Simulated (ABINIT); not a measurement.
An input for ABINIT 10.8.3 (NbAgO3 (Pm-3m)):

```
acell 3*1.0 Angstrom
rprim 
  4.023986000000 0.000000000000 0.000000000000
  0.000000000000 4.023986000000 0.000000000000
  0.000000000000 0.000000000000 4.023986000000
ntypat 3
znucl 41 47 8
natom 5
typat 1 2 3 3 3
xred 
  0.000000000000 0.000000000000 0.000000000000
  0.500000000000 0.500000000000 0.500000000000
  0.500000000000 0.000000000000 0.000000000000
  0.000000000000 0.500000000000 0.000000000000
  0.000000000000 0.000000000000 0.500000000000
pp_dirpath "pseudos"
pseudos "Nb.upf, Ag.upf, O.upf"
ecut 39
ngkpt 6 6 6
nshiftk 1
shiftk 0 0 0
kptopt 1
chksymbreak 0
nband 31
occopt 1
tolvrs 1e-10
nstep 60
prtwf 0
optforces 0
optstress 0
indata_prefix "in"
outdata_prefix "out"
tmpdata_prefix "tmp"
```

```sh
OMP_NUM_THREADS=1 mpirun -n 4 abinit run.abi > log
```

Question: How long will it take on 4 MPI ranks of Arm Neoverse V2, shared host, and how much memory?

It took 40 s; on shared hardware allow 20 s to 81 s. Peak host memory was 0.36 GiB.

[Paths, hosts, dates, memory and timing lines, banners, echoed tables and standing remarks are left out of the program output.]

[Logs are printed without paths, hosts, clocks, repeated set-up lines and the standing remarks that a program may print on its own settings, such as how far it seeks lower states.]

[Runs of the session that timed out or met a known fault of the program may be left out.]

[Hosts, paths, dates, database ids (printed as entryN), source tags and the programs' standing remarks are cut or masked in the printed files.]

[G0W0 gaps are taken among the corrected bands and points alone; a level outside them can change the order at an edge.]

[Where the unnamed code stands beside ABINIT at settings called matched, ABINIT's density can come from a denser mesh and the files from another edition; pairs whose starting gaps differed by over 0.03 eV were left out, so agreement reads better than it is.]
